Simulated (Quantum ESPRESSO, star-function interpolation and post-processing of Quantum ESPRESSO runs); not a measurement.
# Conductivity per unit relaxation time and mobility of electrons in n-type cubic boron arsenide

Cubic boron arsenide conducts heat very well, which makes it a candidate for electronics that must shed heat. A designer then asks how much current its electrons can carry at a given doping. Band theory supplies the conductivity divided by the relaxation time, σ/τ, and a chosen τ turns this into a mobility. The crystal has six anisotropic conduction valleys, so it must be settled which average of their masses counts. The first attempt below chooses the wrong one; the error is found and put right further on.

## From the Boltzmann equation to an inverse mass

In a weak field F, the linearised Boltzmann equation with a constant τ changes the occupation of a state by

δf = eτ (F·v) ∂f/∂E

The current, −e Σ v δf, gives the conductivity

σ_ab = e²τ Σ v_a v_b (−∂f/∂E)

The sum runs over all states, spin included, per unit volume. Since v = (1/ħ) ∂E/∂k, an integration by parts moves the derivative from f to the velocity:

σ_ab = e²τ Σ f (1/ħ²) ∂²E/∂k_a∂k_b

The boundary terms cancel because the bands are periodic. Each electron therefore contributes its own inverse mass. In a parabolic valley this is the same for every state, so at any degeneracy

σ_ab = n_valley e²τ (1/m)_ab

The masses below are computed with the PBEsol functional. The starting structure of one or more of the runs came from the Crystallography Open Database.

| quantity | symbol | value | unit | origin |
| --- | --- | --- | --- | --- |
| temperature | T | 300 | K | chosen condition |
| electron density | n | 1.00×10¹⁹ | cm⁻³ | chosen condition |
| relaxation time | τ | 50 | fs | chosen condition |
| longitudinal mass of the conduction valley at the point 0.80 of the way from Γ to X | m_l | 1.08 | m₀ | computed [1] |
| transverse mass (twofold) of the conduction valley at the point 0.80 of the way from Γ to X | m_t | 0.210 | m₀ | computed [1] |
| number of equivalent valleys | g | 6 | – | computed [1] |
| non-parabolicity α of E(1 + αE) = ħ²k²/2m, from the computed band at two small steps from the extremum, mean over the light directions | α | 0.31 | 1/eV | computed [1] |
| fundamental gap, indirect, from the Γ point to the point 0.80 of the way from Γ to X (context) | E_g | 1.08 | eV | computed [1] |
| measured gap of the crystal, as context (indirect gap from Tauc plot of optical absorption) | E_g^exp | 1.82 | eV | measured [2] |

[1] Computed: Quantum ESPRESSO 7.5, DFT PBEsol, scalar-relativistic, plane waves, GBRV ultrasoft pseudopotentials.

[2] Measured: "Photoluminescence mapping and time-domain thermo-photoluminescence for rapid imaging and measurement of thermal conductivity of boron arsenide" (2019, arXiv:1910.07149); 300 K; UV-visible absorption, indirect Tauc plot; three thin as-grown single crystals with the same absorption edge; Extrapolated from an indirect Tauc plot at room temperature; samples show defect-related sub-gap absorption tails; phonon and exciton energies not separated; not quite like for like: wide_or_extrapolated_fit.

Constants: m_0 = 9.1094×10⁻³¹ kg; e = 1.6022×10⁻¹⁹ C; k_B = 8.6173×10⁻⁵ eV/K.

## First attempt

For a free-electron mass, with 10⁶ converting cm⁻³ to m⁻³,

ne²/m₀ = 1.00×10¹⁹ × 10⁶ × (1.6022×10⁻¹⁹)² / 9.1094×10⁻³¹ = 2.818×10¹⁷ 1/(Ω m s)

This must be divided by a mass, in units of m₀, that represents the valleys. The density-of-states mass of one valley is the geometric mean

m_d = (m_l m_t²)^(1/3) = (1.08 × 0.210²)^(1/3) m₀ = 0.362 m₀

The electrons occupy six valleys, and a single spherical band with as many states has the mass g^(2/3) m_d. Using it gives

σ̄/τ = 2.818×10¹⁷ / (6^(2/3) × 0.362) = 2.36×10¹⁷ 1/(Ω m s)

## The check that fails

Suppose the valleys were spherical, all with mass m. Every electron would then respond with 1/m, and n electrons would give ne²/m however they were shared out. The formula just used gives a result smaller by g^(2/3), about 3.3 for six valleys. It makes the conductivity depend on the number of valleys at fixed density.

The mass itself is also suspect: 6^(2/3) × 0.362 is about 1.2, heavier than the heaviest principal mass. No average of the principal masses can be that.

The fault is that g^(2/3) m_d counts states. It helps to fix the Fermi level for a given density, but does not say how fast an electron accelerates. Removing g alone is not enough, since the geometric mean is also a measure of the number of states. The derivation calls for an average of inverse masses.

## The right average

Each valley holds n/6 electrons. Two valleys lie along each cubic axis, so along any one axis a third of the electrons respond with m_l and two thirds with m_t. The sum is isotropic:

1/m_c = (1/3)(1/m_l + 2/m_t)

m_c = 3 / (1/1.08 + 2/0.210) m₀ = 0.287 m₀

The corrected conductivity per unit relaxation time is

σ̄/τ = ne²/m_c = 2.818×10¹⁷ / 0.287 = 9.82×10¹⁷ 1/(Ω m s)

## Thermal rise of the mass

Away from its minimum the band is not quite parabolic. For E(1 + αE) = ħ²k²/2m, the second derivatives give a mean inverse mass, to first order, of

(1/m)(1 − (10/3)αE)

With the Boltzmann mean energy (3/2)k_BT, the mass rises by the factor 1 + 5αk_BT. Here 5αk_B = 5 × 0.31 × 8.6173×10⁻⁵ = 1.336×10⁻⁴ per kelvin, so

σ̄′/τ = 9.82×10¹⁷ / (1 + 1.336×10⁻⁴ × 300) = 9.44×10¹⁷ 1/(Ω m s)

## Mobility and resistivity for 50 fs

With the band-edge mass, and 10⁴ converting m² to cm²,

μ = eτ/m_c = 1.6022×10⁻¹⁹ × 50×10⁻¹⁵ / (0.287 × 9.1094×10⁻³¹) × 10⁴ = 306 cm²/(V s)

The resistivity, with 100 converting Ω m to Ω cm, is

ρ = 100 / (9.82×10¹⁷ × 50×10⁻¹⁵) = 0.00204 Ω cm

Both rest on the chosen τ: doubling it doubles μ and halves ρ.

| step | symbol | value | unit |
| --- | --- | --- | --- |
| conductivity mass | m_c | 0.287 | m₀ |
| density-of-states mass of one valley, for contrast | m_d | 0.362 | m₀ |
| conductivity per relaxation time for a free-electron mass | ne^2/m_0 | 2.818×10¹⁷ | 1/(Ω m s) |
| mean conductivity per relaxation time | σ̄/τ | 9.82×10¹⁷ | 1/(Ω m s) |
| mean σ/τ with the thermal rise of the mass | σ̄'/τ | 9.44×10¹⁷ | 1/(Ω m s) |
| mobility at the chosen relaxation time | μ | 306 | cm²/(V s) |
| resistivity at the chosen relaxation time | ρ | 0.00204 | Ω cm |

## Against the full bands

The reference is a calculation, not a measurement. It sums the Boltzmann expression over the whole interpolated band structure, with the same functional and a constant τ.

| quantity | estimate | reference | unit | estimate less reference |
| --- | --- | --- | --- | --- |
| mean of the diagonal of σ/τ | 9.82×10¹⁷ | 9.72×10¹⁷ (a) | 1/(Ω m s) | +1.0×10¹⁶ (+1.0 %) |
| mean σ/τ, first-order non-parabolic | 9.44×10¹⁷ | 9.72×10¹⁷ (a) | 1/(Ω m s) | −2.8×10¹⁶ (−2.9 %) |

(a) Full calculation: star-function interpolation and post-processing of Quantum ESPRESSO runs, DFT PBEsol, scalar-relativistic, plane waves, GBRV ultrasoft pseudopotentials.

The parabolic estimate is 1.0 % high, and the corrected one is 2.9 % low. The closer hit of the simpler formula does not mean that the mass stays constant. In the full calculation at this density it rises by about 9 % from 300 K to 600 K, more than twice what the first-order formula gives.

The minimum lies close to X, where the band must turn over to join the neighbouring valley. This flattening should reduce the axial contribution, so it cannot explain why the corrected estimate is too low. Mild degeneracy cannot either, since it raises the mean energy and would enlarge the correction.

A change of the transverse mass along the valley axis might offset the rise up to 300 K, but the fast rise above that temperature speaks against it. A likelier cause is the reference's own band edge. Its 16 × 16 × 16 mesh has eight steps from Γ to X, and the minimum falls between the sixth and seventh, so interpolation must supply the curvature there. A curvature a few per cent too large would fit the numbers, but this remains a conjecture.

## What this says about boron arsenide

The two light transverse directions supply about nine tenths of the inverse mass. The electrons conduct as light carriers although each valley is heavy along its axis, and at this density and temperature the band-edge masses reproduce the full-band σ̄/τ to about 1 %.

The agreement does not test the masses themselves, which both calculations take from the same functional. The computed indirect gap is 1.08 eV, against 1.82 eV from optical absorption, but that error does not carry over directly to the masses. They depend on the energy separations between bands at the valley's own wavevector. If those are also too small, the real m_t is probably somewhat larger, and σ̄/τ falls almost in proportion.

For a real sample the relaxation time is the larger unknown. It varies with energy and direction, and scattering between valleys can bring their number back in through τ. Band tails and incomplete ionisation of donors lie outside both calculations.

Wall times in the study that this comes from, which may hold more runs than are used here (Quantum ESPRESSO's pw.x, PBEsol, BAs, 2 atoms, cutoff 40 Ry), all on 3 MPI ranks of Intel Xeon at 2.80GHz (Skylake/Cascade Lake), shared host:

| run | k-mesh | dense mesh | wall time |
| --- | --- | --- | --- |
| cell relaxation | 8×8×8 | – | 6.8 s |
| SCF | 8×8×8 | – | 2.6 s |
| states at fixed density | 16×16×16 | 16×16×16 | 6.8 s |
| bands at fixed density | – | – | 6.8 s |

Each time is that of one step. Some steps read the files of earlier runs, which need not all be listed here.
